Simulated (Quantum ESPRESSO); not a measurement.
# Bands by layer and vacuum level of the (100) face of bcc Ba (4-atom slab), part 3 of 9

Aim: the bands that angle-resolved photoemission would see on the (100) face of bcc Ba (4-atom slab), and the vacuum level.

Quantum ESPRESSO 7.5; DFT, PBE, plane waves, ultrasoft GBRV pseudopotentials, scalar-relativistic (the session's first sound run).

So far. Step 2 (The crystal that the slab is cut from: self-consistent …): The run ends at a pressure of 0.01 GPa.

The database entry behind the starting cell differs from later determinations by our own check (0.1 to 0.3 % short, probably kX units), so it need not match the best structure at ambient conditions.

## Step 4: Projected DOS and spectra

projwfc.x splits the states by atom and shell, which the spectra need, since each shell has its own cross section.

File projwfc.in:

```
&projwfc
  prefix = 'pes'
  outdir = './tmp'
  filpdos = 'pes'
  ngauss = 0
  degauss = 0.00735
  DeltaE = 0.05
  Emin = -24.11
  Emax = 17.89
/
```

Launch:

```bash
$ OMP_NUM_THREADS=1 mpirun -n 4 projwfc.x -nk 4 -in projwfc.in > projwfc.out
```

Log:

```text
[banner, memory and clock lines left out]
Program PROJWFC v.7.5 starts

          URL

     ./tmp/pes.save/

     IMPORTANT: XC functional enforced from input :
     Exchange-correlation= PBE
                           (   1   4   3   4   0   0   0)
     Any further DFT definition will be discarded
     Please, verify this is what you really want

     G-vector sticks info

     Check: negative core charge=   -0.000001

     negative rho (up, down):  8.909E-02 0.000E+00

     Gaussian broadening (read from input): ngauss,degauss=   0    0.007350

     Calling projwave ....

  Problem Sizes
  natomwfc =           13
  nbnd     =           17
  nkstot   =          104
  npwx     =         1865
  nkb      =           25

     Atomic states used for projection
     (read from pseudopotential files):

     state #   1: atom   1 (Ba ), wfc  1 (l=0 m= 1)
     state #   2: atom   1 (Ba ), wfc  2 (l=1 m= 1)
     state #   3: atom   1 (Ba ), wfc  2 (l=1 m= 2)
     state #   4: atom   1 (Ba ), wfc  2 (l=1 m= 3)
     state #   5: atom   1 (Ba ), wfc  3 (l=2 m= 1)
     state #   6: atom   1 (Ba ), wfc  3 (l=2 m= 2)
     state #   7: atom   1 (Ba ), wfc  3 (l=2 m= 3)
     state #   8: atom   1 (Ba ), wfc  3 (l=2 m= 4)
     state #   9: atom   1 (Ba ), wfc  3 (l=2 m= 5)
     state #  10: atom   1 (Ba ), wfc  4 (l=0 m= 1)
     state #  11: atom   1 (Ba ), wfc  5 (l=1 m= 1)
     state #  12: atom   1 (Ba ), wfc  5 (l=1 m= 2)
     state #  13: atom   1 (Ba ), wfc  5 (l=1 m= 3)

 k =   0.0000000000  0.0000000000  0.0000000000
==== e(   1) =   -22.97984 eV ====
     psi = 0.942*[#   1]+0.058*[#  10]
    |psi|^2 = 1.000
==== e(   2) =    -7.92703 eV ====
     psi = 0.314*[#   2]+0.314*[#   3]+0.314*[#   4]+0.020*[#  11]+0.020*[#  12]
          +0.020*[#  13]
    |psi|^2 = 1.000
==== e(   3) =    -7.92703 eV ====
     psi = 0.314*[#   2]+0.314*[#   3]+0.314*[#   4]+0.020*[#  11]+0.020*[#  12]
          +0.020*[#  13]
    |psi|^2 = 1.000
==== e(   4) =    -7.92703 eV ====
     psi = 0.314*[#   2]+0.314*[#   3]+0.314*[#   4]+0.020*[#  11]+0.020*[#  12]
          +0.020*[#  13]
    |psi|^2 = 1.000
==== e(   5) =     3.15772 eV ====
     psi = 0.941*[#  10]+0.058*[#   1]
    |psi|^2 = 0.999
==== e(   6) =     7.74226 eV ====
     psi = 0.333*[#   6]+0.333*[#   7]+0.333*[#   9]
    |psi|^2 = 0.998
==== e(   7) =     7.74226 eV ====
     psi = 0.333*[#   6]+0.333*[#   7]+0.333*[#   9]
    |psi|^2 = 0.998
==== e(   8) =     7.74226 eV ====
     psi = 0.333*[#   6]+0.333*[#   7]+0.333*[#   9]
    |psi|^2 = 0.998
==== e(   9) =     9.14291 eV ====
     psi = 0.491*[#   5]+0.491*[#   8]
    |psi|^2 = 0.982
==== e(  10) =     9.14291 eV ====
     psi = 0.491*[#   5]+0.491*[#   8]
    |psi|^2 = 0.982
==== e(  11) =    11.01605 eV ====

    |psi|^2 = 0.000
==== e(  12) =    11.01605 eV ====

    |psi|^2 = 0.000
==== e(  13) =    11.01605 eV ====

    |psi|^2 = 0.000
==== e(  14) =    12.91793 eV ====
     psi = 0.079*[#  11]+0.079*[#  12]+0.079*[#  13]+0.005*[#   2]+0.005*[#   3]
          +0.005*[#   4]
    |psi|^2 = 0.253
==== e(  15) =    12.91793 eV ====
     psi = 0.079*[#  11]+0.079*[#  12]+0.079*[#  13]+0.005*[#   2]+0.005*[#   3]
          +0.005*[#   4]
    |psi|^2 = 0.253
==== e(  16) =    12.91793 eV ====
     psi = 0.079*[#  11]+0.079*[#  12]+0.079*[#  13]+0.005*[#   2]+0.005*[#   3]
          +0.005*[#   4]
    |psi|^2 = 0.253
[...]
k =   0.0618589574  0.0618589574  0.0000000000
[...]
psi = 0.918*[#   1]+0.040*[#  10]+0.014*[#  11]+0.014*[#  12]+0.014*[#  13]

[...]
psi = 0.315*[#   2]+0.315*[#   3]+0.315*[#   4]+0.014*[#  11]+0.014*[#  12]
          +0.014*[#  13]+0.011*[#  10]
[...]
psi = 0.314*[#   2]+0.314*[#   3]+0.314*[#   4]+0.020*[#  11]+0.020*[#  12]
          +0.020*[#  13]
[...]
psi = 0.314*[#   2]+0.314*[#   3]+0.314*[#   4]+0.019*[#  11]+0.019*[#  12]
          +0.019*[#  13]
[...]
psi = 0.883*[#  10]+0.060*[#   1]+0.018*[#  11]+0.018*[#  12]+0.018*[#  13]

[...]
psi = 0.332*[#   6]+0.332*[#   7]+0.332*[#   9]
[...]
psi = 0.328*[#   6]+0.328*[#   7]+0.328*[#   9]+0.004*[#   5]+0.004*[#   8]

[...]
psi = 0.332*[#   6]+0.332*[#   7]+0.332*[#   9]
[...]
psi = 0.471*[#   5]+0.471*[#   8]+0.003*[#   6]+0.003*[#   7]+0.003*[#   9]

[...]
psi = 0.482*[#   5]+0.482*[#   8]
[...]
psi = 0.008*[#   5]+0.008*[#   8]
[...]
psi = 0.001*[#   6]+0.001*[#   7]+0.001*[#   9]
[...]
psi = 0.016*[#   5]+0.016*[#   8]
[...]
psi = 0.068*[#  11]+0.068*[#  12]+0.068*[#  13]+0.004*[#   2]+0.004*[#   3]
          +0.004*[#   4]
[...]
psi = 0.059*[#  11]+0.059*[#  12]+0.059*[#  13]+0.014*[#  10]+0.004*[#   1]
          +0.003*[#   2]+0.003*[#   3]+0.003*[#   4]
[...]
psi = 0.072*[#  11]+0.072*[#  12]+0.072*[#  13]+0.004*[#   2]+0.004*[#   3]
          +0.004*[#   4]
[...]
k =   0.1237179148  0.1237179148  0.0000000000
[...]
+0.005*[#  12]+0.005*[#  13]
[...]
+0.020*[#  13]
[...]
+0.019*[#  13]
[...]
+0.003*[#   2]+0.003*[#   3]+0.003*[#   4]+0.002*[#   6]+0.002*[#   7]
          +0.002*[#   9]
[...]
psi = 0.330*[#   6]+0.330*[#   7]+0.330*[#   9]
[...]
+0.004*[#  10]+0.001*[#  11]+0.001*[#  12]+0.001*[#  13]
[...]
psi = 0.329*[#   6]+0.329*[#   7]+0.329*[#   9]
[...]
psi = 0.464*[#   5]+0.464*[#   8]
[...]
psi = 0.024*[#   5]+0.024*[#   8]
[...]
psi = 0.003*[#   6]+0.003*[#   7]+0.003*[#   9]
[...]
+0.002*[#  13]+0.001*[#   6]+0.001*[#   7]+0.001*[#   9]
[...]
+0.002*[#   2]+0.002*[#   3]+0.002*[#   4]
[...]
+0.001*[#   2]+0.001*[#   3]+0.001*[#   4]
[...]
+0.003*[#   4]
[...]
+0.001*[#   9]
[...]
k =   0.1855768722  0.1855768722  0.0000000000
[...]
+0.001*[#   7]+0.001*[#   9]
[...]
+0.001*[#   7]+0.001*[#   9]
[...]
+0.020*[#  13]
[...]
+0.010*[#   6]+0.010*[#   7]+0.010*[#   9]+0.006*[#   2]+0.006*[#   3]
[...]
psi = 0.003*[#   5]+0.003*[#   8]
[...]
+0.001*[#   6]+0.001*[#   7]+0.001*[#   9]
[...]
+0.002*[#   2]+0.002*[#   3]+0.002*[#   4]+0.002*[#   5]+0.002*[#   8]

[...]
+0.003*[#   3]+0.003*[#   4]+0.003*[#   1]
[...]
k =   0.1855768722  0.1237179148  0.0618589574
[...]
+0.001*[#  12]+0.001*[#  13]
[...]
+0.005*[#   9]+0.002*[#   5]+0.002*[#   8]
[...]
+0.003*[#  10]+0.002*[#  11]+0.002*[#  12]+0.002*[#  13]
[...]
+0.003*[#   8]+0.002*[#  11]+0.002*[#  12]+0.002*[#  13]
[...]
psi = 0.013*[#   5]+0.013*[#   8]
[...]
+0.002*[#  13]+0.002*[#   6]+0.002*[#   7]+0.002*[#   9]
[...]
+0.006*[#  10]+0.001*[#   1]
[...]
+0.002*[#   5]+0.002*[#   8]
[...]
+0.003*[#   7]+0.003*[#   9]
[...]
k =   0.2474358297  0.1855768722  0.0618589574
[...]
+0.019*[#  13]+0.001*[#   6]+0.001*[#   7]+0.001*[#   9]
[...]
+0.004*[#  11]+0.004*[#  12]+0.004*[#  13]+0.002*[#  10]
[...]
+0.006*[#  11]+0.006*[#  12]+0.006*[#  13]+0.002*[#  10]
[...]
psi = 0.007*[#  11]+0.007*[#  12]+0.007*[#  13]+0.004*[#  10]
[...]
+0.004*[#   9]+0.001*[#   2]+0.001*[#   3]+0.001*[#   4]
[...]
k =   0.3092947871  0.2474358297  0.0618589574
[...]
+0.019*[#  13]+0.002*[#   6]+0.002*[#   7]+0.002*[#   9]
[...]
+0.003*[#  10]+0.001*[#  11]+0.001*[#  12]+0.001*[#  13]
[...]
k =   0.3711537445  0.3092947871  0.0618589574
[...]
k =   0.4330127019  0.3711537445  0.0618589574
[...]
psi = 0.013*[#  10]+0.002*[#   6]+0.002*[#   7]+0.002*[#   9]
[...]
k =   0.2474358297  0.1237179148  0.1237179148
[...]
psi = 0.319*[#   2]+0.319*[#   3]+0.319*[#   4]+0.038*[#  10]
[...]
k =   0.3092947871  0.1855768722  0.1237179148
[...]
psi = 0.003*[#  10]+0.002*[#   6]+0.002*[#   7]+0.002*[#   9]
[...]
psi = 0.002*[#  10]
[...]
psi = 0.319*[#   2]+0.319*[#   3]+0.319*[#   4]+0.040*[#  10]
[...]
psi = 0.007*[#   5]+0.007*[#   8]
[...]
k =   0.4330127019  0.4330127019  0.1237179148
[...]
psi = 0.497*[#   5]+0.497*[#   8]
[...]
k =   0.0000000000  0.0000000000  0.1237179148
[...]
psi = 0.332*[#   6]+0.332*[#   7]+0.332*[#   9]
[...]
psi = 0.462*[#   5]+0.462*[#   8]
[...]
psi = 0.488*[#   5]+0.488*[#   8]+0.001*[#  10]
[...]
psi = 0.002*[#   6]+0.002*[#   7]+0.002*[#   9]
[...]
psi = 0.002*[#   6]+0.002*[#   7]+0.002*[#   9]
[...]
psi = 0.030*[#   5]+0.030*[#   8]
[...]
k =   0.2474358297  0.1855768722  0.1855768722
[...]
==== e(  10) =     9.46599 eV ===
[... cut ...]
[...]
psi = 0.331*[#   6]+0.331*[#   7]+0.331*[#   9]
[...]
psi = 0.002*[#   6]+0.002*[#   7]+0.002*[#   9]
[...]
psi = 0.019*[#  11]+0.019*[#  12]+0.019*[#  13]
[...]
k =  -0.8041664464 -0.2474358297 -0.3092947871
[...]
+0.079*[#  10]+0.005*[#  11]+0.005*[#  12]+0.005*[#  13]
[...]
+0.026*[#   8]+0.008*[#   6]+0.008*[#   7]+0.008*[#   9]
[...]
psi = 0.003*[#   6]+0.003*[#   7]+0.003*[#   9]
[...]
k =  -0.7423074890 -0.1855768722 -0.3092947871
[...]
+0.004*[#   3]+0.004*[#   4]
[...]
+0.001*[#   3]+0.001*[#   4]
[...]
+0.001*[#   3]+0.001*[#   4]
[...]
+0.002*[#   6]+0.002*[#   7]+0.002*[#   9]+0.001*[#   1]
[...]
+0.004*[#   9]+0.002*[#   5]+0.002*[#   8]+0.001*[#  10]
[...]
+0.004*[#   9]+0.002*[#  10]
[...]
+0.004*[#   7]+0.004*[#   9]
[...]
k =  -0.7423074890 -0.2474358297 -0.2474358297
[...]
+0.001*[#   3]+0.001*[#   4]
[...]
+0.012*[#   8]+0.003*[#   1]
[...]
+0.032*[#   7]+0.032*[#   9]+0.012*[#   5]+0.012*[#   8]
[...]
k =  -0.6804485315 -0.1855768722 -0.2474358297
[...]
+0.005*[#   7]+0.005*[#   8]+0.005*[#   9]
[...]
+0.010*[#   3]+0.010*[#   4]+0.004*[#   1]
[...]
+0.007*[#   4]
[...]
+0.056*[#   8]+0.020*[#  11]+0.020*[#  12]+0.020*[#  13]+0.004*[#   1]
          +0.002*[#   2]+0.002*[#   3]+0.002*[#   4]
[...]
+0.023*[#  11]+0.023*[#  12]+0.023*[#  13]+0.001*[#   2]+0.001*[#   3]
          +0.001*[#   4]
[...]
+0.044*[#  11]+0.044*[#  12]+0.044*[#  13]+0.042*[#  10]+0.001*[#   2]
          +0.001*[#   3]+0.001*[#   4]
[...]
+0.039*[#   7]+0.039*[#   9]+0.012*[#   1]+0.005*[#   5]+0.005*[#   8]
          +0.001*[#   2]+0.001*[#   3]+0.001*[#   4]
[...]
+0.133*[#   9]+0.024*[#   5]+0.024*[#   8]+0.022*[#  10]
[...]
+0.003*[#   6]+0.003*[#   7]+0.003*[#   9]+0.002*[#  10]
[...]
+0.015*[#   6]+0.015*[#   7]+0.015*[#   9]
[...]
+0.017*[#  13]+0.002*[#   5]+0.002*[#   8]
[...]
+0.004*[#  12]+0.004*[#  13]+0.003*[#   1]
[...]
+0.002*[#   9]
[...]
+0.007*[#   9]+0.006*[#  10]+0.003*[#   5]+0.003*[#   8]
[...]
k =   0.3711537445  0.3711537445  0.3711537445
[...]
+0.001*[#   6]+0.001*[#   7]+0.001*[#   9]
[...]
==== e(   2) =    -8.24825 eV ====
     psi = 0.317*[#   2]+0.317*[#   3]+0.317*[#   4]+0.009*[#   6]+0.009*[#   7]
          +0.009*[#   9]+0.007*[#  11]+0.007*[#  12]+0.007*[#  13]+0.002*[#  10]

    |psi|^2 = 1.000
==== e(   3) =    -8.10398 eV ====
     psi = 0.323*[#   2]+0.323*[#   3]+0.323*[#   4]+0.011*[#   6]+0.011*[#   7]
          +0.011*[#   9]
    |psi|^2 = 1.000
==== e(   4) =    -8.10398 eV ====
     psi = 0.323*[#   2]+0.323*[#   3]+0.323*[#   4]+0.011*[#   6]+0.011*[#   7]
          +0.011*[#   9]
    |psi|^2 = 1.000
==== e(   5) =     6.27847 eV ====
     psi = 0.169*[#   6]+0.169*[#   7]+0.169*[#   9]+0.120*[#  11]+0.120*[#  12]
          +0.120*[#  13]+0.074*[#  10]+0.016*[#   2]+0.016*[#   3]+0.016*[#   4]
          +0.005*[#   1]
    |psi|^2 = 0.994
==== e(   6) =     6.38484 eV ====
     psi = 0.272*[#   6]+0.272*[#   7]+0.272*[#   9]+0.041*[#  11]+0.041*[#  12]
          +0.041*[#  13]+0.014*[#   5]+0.014*[#   8]+0.009*[#   2]+0.009*[#   3]
          +0.009*[#   4]
    |psi|^2 = 0.995
==== e(   7) =     6.38484 eV ====
     psi = 0.272*[#   6]+0.272*[#   7]+0.272*[#   9]+0.041*[#  11]+0.041*[#  12]
          +0.041*[#  13]+0.014*[#   5]+0.014*[#   8]+0.009*[#   2]+0.009*[#   3]
          +0.009*[#   4]
    |psi|^2 = 0.995
==== e(   8) =     9.72986 eV ====
     psi = 0.476*[#   5]+0.476*[#   8]+0.013*[#   6]+0.013*[#   7]+0.013*[#   9]

    |psi|^2 = 0.991
==== e(   9) =     9.72986 eV ====
     psi = 0.476*[#   5]+0.476*[#   8]+0.013*[#   6]+0.013*[#   7]+0.013*[#   9]

    |psi|^2 = 0.991
==== e(  10) =     9.85366
```

Run time: 1.5 s. Hardware: 4 MPI ranks of Intel Xeon 6975P-C (Granite Rapids), shared host; 4.4 s of CPU time.

This step gave:

```yaml
zero_of_energy: Fermi level
share_of_occupied_states_in_no_projected_shell: 5.00e-4 of the occupied states in the window
dos_at_the_fermi_level: 1.200 states/eV/cell
```

The spectra weight each projected shell by its atomic cross section (Dirac–Hartree–Slater) and angular factor, for linear light with the analyser at 10° from the polarisation. Broadening, on top of any smearing of the DOS itself: a Gaussian of 0.1 eV and a Lorentzian of 0.2 eV plus 0 times the binding energy (full widths), Fermi edge at 77 K. Curves are cut 10 eV under the photon energy, above any shell that the free atom's threshold puts out of reach, or at the lower edge of the window: 11.2 eV at 21.2 eV, 29.2 eV at 60 eV, 29.2 eV at 600 eV, 29.2 eV at 1486.7 eV and 29.2 eV at 5414.7 eV. Dipole terms alone, which is rough above 3 keV; no background, satellites or final-state effects.

How the area divides among the shells (%):

```
shell  21.2 eV  60 eV  600 eV  1486.7 eV  5414.7 eV
Ba 5s      0.0   18.3    24.8       23.4       30.9
Ba 5p      0.0   67.0    68.2       71.4       66.5
Ba 6p      2.5    0.3     0.4        0.4        0.4
Ba 5d     97.0   13.2     5.8        4.0        1.2
```

At the Fermi level the DOS is 1.20 states/eV a cell, and on the broadened curves Ba 5d holds 77 % of the total there.

(Continued in part 4 of 9.)

[Logs are printed without paths, hosts, clocks, repeated set-up lines and the standing remarks that a program may print on its own settings, such as how far it seeks lower states.]

[Hosts, paths, dates, database ids (printed as entryN), source tags and the programs' standing remarks are cut or masked in the printed files.]

[Maps of the electrostatic potential energy from the unnamed code leave out the sawtooth potential of an applied field or a dipole correction, so their vacuum need not be flat; work functions include it.]
